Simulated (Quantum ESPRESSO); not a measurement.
Records of electronic-structure calculations.

## CdS (Greenockite): zone-centre phonons

The structure is hexagonal, space group P6_3mc (No. 186). The conventional cell has a = 4.071 Å, b = 4.071 Å, c = 6.631 Å, α = 90.00°, β = 90.00°, γ = 120.00°. Nearest to Cd lie 4 S at 2.49 Å. Nearest to S lie 4 Cd at 2.49 Å. Farther neighbours and most contacts between anions are not listed.

```
method                                                                                  : DFT LDA, scalar-relativistic, plane waves, GBRV ultrasoft pseudopotentials
program                                                                                 : Quantum ESPRESSO 7.5
settings of one run                                                                     : cutoff 50 Ry, 9×9×4 k-mesh, fixed occupations, response threshold 1.00e-18, field response on, q point (0, 0, 0)
notes                                                                                   : The database entry behind the starting cell differs from later determinations by our own check (about 0.35 % long). The field response is not converged in its k mesh. ε∞, the Born charges and what follows from them are probably not converged in the k mesh. These are harmonic frequencies at zero temperature: anharmonic shifts and linewidths and thermal expansion are left out.
volume per atom                                                                         : 23.8 Å³
gap on the k-mesh                                                                       : 0.997 eV
highest optical zone-centre mode (no LO-TO term)                                        : 310.5 cm⁻¹
lowest optical zone-centre mode                                                         : 40.1 cm⁻¹
highest mode moved by the LO-TO term (probably not converged in the k mesh)             : 298.6 cm⁻¹
mean high-frequency dielectric constant (probably not converged in the k mesh)          : 6.97
largest Born charge in size (third of the trace) (probably not converged in the k mesh) : 2.13 e
mean static dielectric constant (probably not converged in the k mesh)                  : 9.98
imaginary optical modes at the zone centre (no q mesh in this session)                  : none
```

At the LDA level the optical modes of CdS (Greenockite) at the zone centre (no LO-TO term) run from 40 to 310 cm⁻¹. Along the directions run, the highest mode that the macroscopic field moves lies at 299 cm⁻¹.

Wall times in the study that this comes from, which may hold more runs than are used here (LDA, CdS, 4 atoms, cutoff 50 Ry), on shared hosts:

| program | run | k-mesh | hardware | runs | wall time |
| --- | --- | --- | --- | --- | --- |
| Quantum ESPRESSO's pw.x | SCF | 6×6×4 | 4 MPI ranks of Arm Neoverse V1 | 1 | 15 s |
| Quantum ESPRESSO's pw.x | SCF | 9×9×4 | 4 MPI ranks of Arm Neoverse V1 | 1 | 36 s |
| Quantum ESPRESSO's ph.x | phonons by linear response | 9×9×4 | 4 MPI ranks of Arm Neoverse V1 | 1 | 18 min |
| Quantum ESPRESSO's dynmat.x | zone-centre modes, IR and Raman | 9×9×4 | 1 thread of Arm Neoverse V1 | 4 | 0.45 to 0.47 s each |

Each time is that of one step. Some steps read the files of earlier runs, which need not all be listed here.

[Host names and launcher messages were left out of these logs when they were recorded.]

[Logs are printed without paths, hosts, clocks, repeated set-up lines and the standing remarks that a program may print on its own settings, such as how far it seeks lower states.]

[Hosts, paths, dates, database ids (printed as entryN), source tags and the programs' standing remarks are cut or masked in the printed files.]
